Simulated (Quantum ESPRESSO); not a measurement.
# Monolayer H-MoTe2, strain +2 %: surface electronic structure, part 4 of 5

How far below the vacuum do the levels of monolayer H-MoTe2, strain +2 % lie, and where along the normal do they sit? Spin–orbit coupling is left out of the bands unless a step names it.

Quantum ESPRESSO 7.5; DFT, PBEsol, plane waves, ultrasoft GBRV pseudopotentials, scalar-relativistic.

So far, gap on the k-mesh (eV): step 3 (relaxation) 0.966; step 4 (self-consistent run) 0.968.

### 6. Bands by layer

The bands are solved at chosen points on the fixed potential, and their plane-wave coefficients give each state's share by layer.

Input file bands.in:

```
&control
  calculation = 'bands'
  prefix = 'pes'
  outdir = './tmp'
  pseudo_dir = './pp'
  verbosity = 'high'
/
&system
  ibrav = 0
  nat = 3
  ntyp = 2
  ecutwfc = 40.0
  ecutrho = 200.0
  occupations = 'smearing'
  nbnd = 21
  smearing = 'fd'
  degauss = 0.00147
/
&electrons
  conv_thr = 1.8e-08
  mixing_beta = 0.3
  electron_maxstep = 120
  mixing_mode = 'local-TF'
  diago_full_acc = .true.
/
ATOMIC_SPECIES
Te 127.6000 te_pbesol_v1.uspp.F.UPF
Mo 95.9500 mo_pbesol_v1.uspp.F.UPF
CELL_PARAMETERS angstrom
 3.588563910 0.000000000 0.000000000
 -1.794281950 3.107786060 0.000000000
 0.000000000 0.000000000 18.605189490
ATOMIC_POSITIONS crystal
Te 0.666666670 0.333333330 0.595113990
Mo 0.333333330 0.666666670 0.500000000
Te 0.666666670 0.333333330 0.404886010
K_POINTS crystal
48
 0.33333333 0.33333333 0.00000000 1
 0.31666667 0.31666667 0.00000000 1
 0.30000000 0.30000000 0.00000000 1
 0.28333333 0.28333333 0.00000000 1
 0.26666667 0.26666667 0.00000000 1
 0.25000000 0.25000000 0.00000000 1
 ! [... 40 more points ...]
 0.36666667 0.26666667 0.00000000 1
 0.35000000 0.30000000 0.00000000 1
```

Command:

```console
> OMP_NUM_THREADS=1 mpirun -n 4 pw.x -nk 4 -in bands.in > bands.out
```

Output:

```text
[banner, memory and clock lines left out]
Program PWSCF v.7.5 starts

          URL

     Atomic positions and unit cell read from directory:
     ./tmp/pes.save/

     Message from routine setup:
     using ibrav=0 with symmetry is DISCOURAGED, use correct ibrav instead

     G-vector sticks info

     bravais-lattice index     =            0
     lattice parameter (alat)  =       6.7814  a.u.
     unit-cell volume          =    1400.2401 (a.u.)^3
     number of atoms/cell      =            3
     number of atomic types    =            2
     number of electrons       =        26.00
     number of Kohn-Sham states=           21
     kinetic-energy cutoff     =      40.0000  Ry
     charge density cutoff     =     200.0000  Ry
     Exchange-correlation= SLA  PW   PSX  PSC
                           (   1   4  10   8   0   0   0)

     celldm(1)=   6.781403  celldm(2)=   0.000000  celldm(3)=   0.000000
     celldm(4)=   0.000000  celldm(5)=   0.000000  celldm(6)=   0.000000

     crystal axes: (cart. coord. in units of alat)
               a(1) = (   1.000000   0.000000   0.000000 )
               a(2) = (  -0.500000   0.866025   0.000000 )
               a(3) = (   0.000000   0.000000   5.184578 )

     reciprocal axes: (cart. coord. in units 2 pi/alat)
               b(1) = (  1.000000  0.577351 -0.000000 )
               b(2) = (  0.000000  1.154701  0.000000 )
               b(3) = (  0.000000 -0.000000  0.192880 )

     PseudoPot. # 1 for Te read from file:
     ./pp/te_pbesol_v1.uspp.F.UPF
     Pseudo is Ultrasoft + core correction, Zval =  6.0
     Generated by new atomic code, or converted to UPF format
     Using radial grid of  891 points,  5 beta functions with:
                l(1) =   0
                l(2) =   0
                l(3) =   1
                l(4) =   1
                l(5) =   2
     Q(r) pseudized with  6 coefficients,  rinner =    1.800   1.800   1.800
                                                       1.800   1.800

     PseudoPot. # 2 for Mo read from file:
     ./pp/mo_pbesol_v1.uspp.F.UPF
     Pseudo is Ultrasoft + core correction, Zval = 14.0
     Generated by new atomic code, or converted to UPF format
     Using radial grid of  889 points,  6 beta functions with:
                l(1) =   0
                l(2) =   0
                l(3) =   1
                l(4) =   1
                l(5) =   2
                l(6) =   2
     Q(r) pseudized with  6 coefficients,  rinner =    1.000   1.000   1.000
                                                       1.000   1.000

     atomic species   valence    mass     pseudopotential
     Te                6.00   127.60000     Te( 1.00)
     Mo               14.00    95.95000     Mo( 1.00)

     12 Sym. Ops. (no inversion) found

                                    s                        frac. trans.

      isym =  1     identity

 cryst.   s( 1) = (     1          0          0      )
                  (     0          1          0      )
                  (     0          0          1      )

 cart.    s( 1) = (  1.0000000  0.0000000  0.0000000 )
                  (  0.0000000  1.0000000  0.0000000 )
                  (  0.0000000  0.0000000  1.0000000 )

      isym =  2     180 deg rotation - cart. axis [0,1,0]

 cryst.   s( 2) = (    -1          0          0      )
                  (     1          1          0      )
                  (     0          0         -1      )

 cart.    s( 2) = ( -1.0000000  0.0000000  0.0000000 )
                  (  0.0000000  1.0000000  0.0000000 )
                  (  0.0000000  0.0000000 -1.0000000 )

      isym =  3     120 deg rotation - cryst. axis [0,0,1]

 cryst.   s( 3) = (     0          1          0      )
                  (    -1         -1          0      )
                  (     0          0          1      )

 cart.    s( 3) = ( -0.5000000 -0.8660258  0.0000000 )
                  (  0.8660250 -0.5000000  0.0000000 )
                  (  0.0000000  0.0000000  1.0000000 )

      isym =  4     120 deg rotation - cryst. axis [0,0,-1]

 cryst.   s( 4) = (    -1         -1          0      )
                  (     1          0          0      )
                  (     0          0          1      )

 cart.    s( 4) = ( -0.5000000  0.8660258  0.0000000 )
                  ( -0.8660250 -0.5000000  0.0000000 )
                  (  0.0000000  0.0000000  1.0000000 )

      isym =  5     180 deg rotation - cryst. axis [1,-1,0]

 cryst.   s( 5) = (     0         -1          0      )
[...]
cart.    s( 5) = (  0.5000000 -0.8660258  0.0000000 )
[...]
isym =  6     180 deg rotation - cryst. axis [2,1,0]

 cryst.   s( 6) = (     1          1          0      )
[...]
cart.    s( 6) = (  0.5000000  0.8660258  0.0000000 )
[...]
isym =  7     inv. 180 deg rotation - cart. axis [0,0,1]

 cryst.   s( 7) = (     1          0          0      )
[...]
cart.    s( 7) = (  1.0000000  0.0000000  0.0000000 )
[...]
isym =  8     inv. 180 deg rotation - cart. axis [1,0,0]

 cryst.   s( 8) = (    -1          0          0      )
[...]
cart.    s( 8) = ( -1.0000000  0.0000000  0.0000000 )
[...]
isym =  9     inv.  60 deg rotation - cryst. axis [0,0,1]

 cryst.   s( 9) = (    -1         -1          0      )
[...]
cart.    s( 9) = ( -0.5000000  0.8660258  0.0000000 )
[...]
isym = 10     inv.  60 deg rotation - cryst. axis [0,0,-1]

 cryst.   s(10) = (     0          1          0      )
[...]
cart.    s(10) = ( -0.5000000 -0.8660258  0.0000000 )
[...]
isym = 11     inv. 180 deg rotation - cryst. axis [0,1,0]

 cryst.   s(11) = (     1          1          0      )
                  (     0         -1          0      )
                  (     0          0          1      )

 cart.    s(11) = (  0.5000000  0.8660258  0.0000000 )
                  (  0.8660250 -0.5000000  0.0000000 )
                  (  0.0000000  0.0000000  1.0000000 )

      isym = 12     inv. 180 deg rotation - cryst. axis [1,1,0]

 cryst.   s(12) = (     0         -1          0      )
                  (    -1          0          0      )
                  (     0          0          1      )

 cart.    s(12) = (  0.5000000 -0.8660258  0.0000000 )
                  ( -0.8660250 -0.5000000  0.0000000 )
                  (  0.0000000  0.0000000  1.0000000 )

   Cartesian axes

     site n.     atom                  positions (alat units)
         1        Te     tau(   1) = (   0.5000000   0.2886750   3.0854149  )
[...]
k(   10) = (   0.1833333   0.3175428   0.0000000), wk =   0.0416667
        k(   11) = (   0.1666667   0.2886753   0.0000000), wk =   0.0416667
        k(   12) = (   0.1500000   0.2598077   0.0000000), wk =   0.0416667
        k(   13) = (   0.1333333   0.2309402   0.0000000), wk =   0.0416667
        k(   14) = (   0.1166667   0.2020727   0.0000000), wk =   0.0416667
        k(   15) = (   0.1000000   0.1732052   0.0000000), wk =   0.0416667
        k(   16) = (   0.0833333   0.1443376   0.0000000), wk =   0.0416667
[...]
cryst. coord.
[...]
k(   41) = (   0.4666667   0.0666667   0.0000000), wk =   0.0416667
        k(   42) = (   0.4500000   0.1000000   0.0000000), wk =   0.0416667
        k(   43) = (   0.4333333   0.1333333   0.0000000), wk =   0.0416667
        k(   44) = (   0.4166667   0.1666667   0.0000000), wk =   0.0416667
        k(   45) = (   0.4000000   0.2000000   0.0000000), wk =   0.0416667
        k(   46) = (   0.3833333   0.2333333   0.0000000), wk =   0.0416667
        k(   47) = (   0.3666667   0.2666667   0.0000000), wk =   0.0416667
        k(   48) = (   0.3500000   0.3000000   0.0000000), wk =   0.0416667

     Dense  grid:    66879 G-vectors     FFT dimensions: (  32,  32, 160)

     Smooth grid:    47943 G-vectors     FFT dimensions: (  27,  27, 144)

     Dynamical RAM for                 wfc:       1.92 MB

     Dynamical RAM for     wfc (w. buffer):       1.92 MB

     Dynamical RAM for           str. fact:       2.04 MB

     Dynamical RAM for           local pot:       0.00 MB

     Dynamical RAM for          nlocal pot:       4.02 MB

     Dynamical RAM for                qrad:       2.27 MB

     Dynamical RAM for          rho,v,vnew:       6.81 MB

     Dynamical RAM for           G-vectors:       4.19 MB

     Dynamical RAM for          h,s,v(r/c):       0.08 MB

     Dynamical RAM for          <psi|beta>:       0.01 MB

     Dynamical RAM for                 psi:       3.83 MB

     Dynamical RAM for                hpsi:       3.83 MB

     Dynamical RAM for                spsi:       3.83 MB

     Dynamical RAM for      wfcinit/wfcrot:       3.84 MB

     Dynamical RAM for           addusdens:      48.73 MB

     The potential is recalculated from file :
     ./tmp/pes.save/charge-density

     negative rho (up, down):  2.336E-03 0.000E+00
     Starting wfcs are   21 randomized atomic wfcs

     Band Structure Calculation
     Davidson diagonalization with overlap

     Computing kpt #:     1  of    12 on this pool

     Computing kpt #:     2  of    12 on this pool

     Computing kpt #:     3  of    12 on this pool

     Computing kpt #:     4  of    12 on this pool

     Computing kpt #:     5  of    12 on this pool

     Computing kpt #:     6  of    12 on this pool

     Computing kpt #:     7  of    12 on this pool

     Computing kpt #:     8  of    12 on this pool

     Computing kpt #:     9  of    12 on this pool

     Computing kpt #:    10  of    12 on this pool

     Computing kpt #:    11  of    12 on this pool

     Computing kpt #:    12  of    12 on this pool

     ethr =  6.92E-11,  avg # of iterations = 51.9

     End of band structure calculation

          k = 0.3333 0.5774 0.0000 (  6003 PWs)   bands (ev):

   -60.3105 -34.4753 -34.4598 -34.4430 -10.1206  -9.8063  -4.1295  -3.9833
    -3.4440  -2.6311  -2.5153  -1.2812   0.3195   1.2879   2.2938   2.7997
     4.3413   5.3179   5.5209   7.7379   8.6910

          k = 0.3167 0.5485 0.0000 (  6019 PWs)   bands (ev):

   -60.3105 -34.4766 -34.4579 -34.4431 -10.1319  -9.8141  -4.1185  -4.0484
    -3.3510  -2.6290  -2.5132  -1.2684   0.2968   1.3162   2.3066   2.7588
     4.3232   5.2588   5.6503   7.6994   8.5757

          k = 0.3000 0.5196 0.0000 (  6007 PWs)   bands (ev):

   -60.3106 -34.4790 -34.4537 -34.4435 -10.1686  -9.8388  -4.1557  -4.0806
    -3.1569  -2.6260  -2.5093  -1.2279   0.2343   1.3945   2.3385   2.6388
     4.2719   5.2534   5.8675   7.6071   8.2838

          k = 0.2833 0.4907 0.0000 (  5985 PWs)   bands (ev):

   -60.3108 -34.4808 -34.4486 -34.4440 -10.2329  -9.8816  -4.2333  -4.0097
    -2.9440  -2.6153  -2.5043  -1.1599   0.1497   1.5030   2.3791   2.4607
     4.1953   5.3385   6.1202   7.4935   7.9341

          k = 0.2667 0.4619 0.0000 (  5979 PWs)   bands (ev):

   -60.3111 -34.4815 -34.4448 -34.4433 -10.3253  -9.9422  -4.2619  -3.9026
    -2.8028  -2.5327  -2.4961  -1.0688   0.0617   1.6199   2.2558   2.4177
     4.1052   5.4940   6.3998   7.3686   7.5871

          k = 0.2500 0.4330 0.0000 (  5971 PWs)   bands (ev):

   -60.3114 -34.4807 -34.4459 -34.4379 -10.4433 -10.0192  -4.2392  -3.7584
    -2.7999  -2.4807  -2.3247  -0.9610  -0.0173   1.7271   2.0548   2.4438
     4.0156   5.6998   6.6753   7.2235   7.2889

          k = 0.2333 0.4041 0.0000 (  5963 PWs)   bands (ev):

   -60.3118 -34.4783 -34.4472 -34.4326 -10.5830 -10.1101  -4.1698  -3.5791
    -2.8553  -2.4540  -2.0790  -0.8438  -0.0823   1.7929   1.9045   2.4488
     3.9393   5.9349   6.7531   7.0468   7.2181

          k = 0.2167 0.3753 0.0000 (  5977 PWs)   bands (ev):

   -60.3124 -34.4745 -34.4488 -34.4274 -10.7388 -10.2114  -4.0644  -3.3689
    -2.9339  -2.4116  -1.8325  -0.7247  -0.1356   1.7173   1.9231   2.4285
     3.8841   6.1356   6.6072   6.8377   7.2760

          k = 0.2000 0.3464 0.0000 (  5967 PWs)   bands (ev):

[...]
3.8499   6.0838   6.6077   6.6903   7.1122

          k = 0.1833 0.3175 0.0000 (  5961 PWs)   bands (ev):

[...]
3.8296   5.8657   6.3706   6.7923   7.0737

          k = 0.1667 0.2887 0.0000 (  5969 PWs)   bands (ev):

[...]
3.8122   5.6336   6.1369   6.6084   7.3612

          k = 0.1500 0.2598 0.0000 (  5981 PWs)   bands (ev):

[...]
3.7877   5.4139   5.9139   6.4077   7.6660

          k = 0.1333 0.2309 0.0000 (  5975 PWs)   bands (ev):

[...]
3.7494   5.2126   5.7064   6.2208   7.8099

          k = 0.1167 0.2021 0.0000 (  5989 PWs)   bands (ev):

[...]
3.6949   5.0321   5.5180   6.0515   7.6625

          k = 0.1000 0.1732 0.0000 (  5969 PWs)   bands (ev):

[...]
3.6266   4.8732   5.3513   5.9001   7.5223

          k = 0.0833 0.1443 0.0000 (  5959 PWs)   bands (ev):

[...]
3.5499   4.7362   5.2082   5.7658   7.3212

[...]
k = 0.4667 0.3464 0.0000 (  6008 PWs)   bands (ev):

[...]
3.7413   4.3021   6.7068   7.0746   7.1659

          k = 0.4500 0.3753 0.0000 (  5994 PWs)   bands (ev):

[...]
3.7743   4.4067   7.0701   7.3224   7.3640

          k = 0.4333 0.4041 0.0000 (  5998 PWs)   bands (ev):

[...]
3.8679   4.5255   7.1956   7.5925   7.7983

          k = 0.4167 0.4330 0.0000 (  5986 PWs)   bands (ev):

[...]
3.9769   4.6508   7.2858   7.3392   7.8373

          k = 0.4000 0.4619 0.0000 (  5991 PWs)   bands (ev):

   -60.3108 -34.4881 -34.4441 -34.4406 -10.2333  -9.8884  -4.5316  -4.0684
    -2.9441  -2.4069  -2.1509  -1.1788   0.1464   1.5415   2.4054   2.6121
     4.0877   4.7814   6.8643   7.3847   8.0503

          k = 0.3833 0.4907 0.0000 (  5993 PWs)   bands (ev):

   -60.3107 -34.4843 -34.4468 -34.4437 -10.1919  -9.8578  -4.3775  -4.0837
    -2.9979  -2.4610  -2.4316  -1.2106   0.1970   1.4594   2.4627   2.5439
     4.1890   4.9186   6.4146   7.4941   8.2497

          k = 0.3667 0.5196 0.0000 (  5999 PWs)   bands (ev):

   -60.3106 -34.4803 -34.4528 -34.4434 -10.1559  -9.8315  -4.2128  -4.1034
    -3.1506  -2.5800  -2.4951  -1.2439   0.2522   1.3779   2.3635   2.6700
     4.2704   5.0641   6.0131   7.6059   8.4410

          k = 0.3500 0.5485 0.0000 (  6009 PWs)   bands (ev):

   -60.3105 -34.4768 -34.4577 -34.4431 -10.1303  -9.8132  -4.1214  -4.0587
    -3.3462  -2.6241  -2.5113  -1.2705   0.2995   1.3137   2.3097   2.7634
     4.3230   5.2155   5.6874   7.6992   8.6086

     XML data file, pseudopotentials, collected wavefunctions

                                        0.00s GPU  (     569 calls)
```

Run time: 26 s. Hardware: 4 MPI ranks of Arm Neoverse V1, shared host.

A(k,E), total over k along the path and E. Zero: valence-band maximum.

Ten even steps from '_' (0.03 eV⁻¹) to '@' (3.80 eV⁻¹), each cell a mean:
```
----::..............::======--............::==++==----------
__....::::------------++##++----------::----==++**==::....__
..__________....::==%%@@%%@@%%++::....::----::::::--::......
====--::::::..::==**++::..::==**++++==--....______..--======
----++++==++**##**--..______..::++++++==--------------------
::::--==++====--..______________..::----============----::::
--::..........______________________________............::--
::....______________________________________________......::
::::----::::::::------------------::......::::----------::::
____..::--++++++++==++++++++++++++++******++++==--....______
..::::--::::----==++++******++++******++====----==++--::::..
::::....::--::--++**%%%%%%%%%%**--------::::::::::----::::::
......--------==++++--......--++==::..::::--------------....
****##**========--..__________..--==--............::--++****
--==----==**==::__________________::==++==--------------==--
==::::--------..__________________..::------............::==
****++==--::..::::::..______..::::::::--::::----------==++**
........__________..::::::::::..________..--::::::::----....
____________________________________________::::::....______
____________________________________________________________
____________________________________________________________
____________________________________________________________
```
Columns: k along the path (Å⁻¹) from 0 to 2.76; rows upwards: E (eV) from -7.26 to 4.17.

[end of part 4 of 5]

[Logs are printed without paths, hosts, clocks, repeated set-up lines and the standing remarks that a program may print on its own settings, such as how far it seeks lower states.]

[Hosts, paths, dates, database ids (printed as entryN), source tags and the programs' standing remarks are cut or masked in the printed files.]

[Maps of the electrostatic potential energy from the unnamed code leave out the sawtooth potential of an applied field or a dipole correction, so their vacuum need not be flat; work functions include it.]
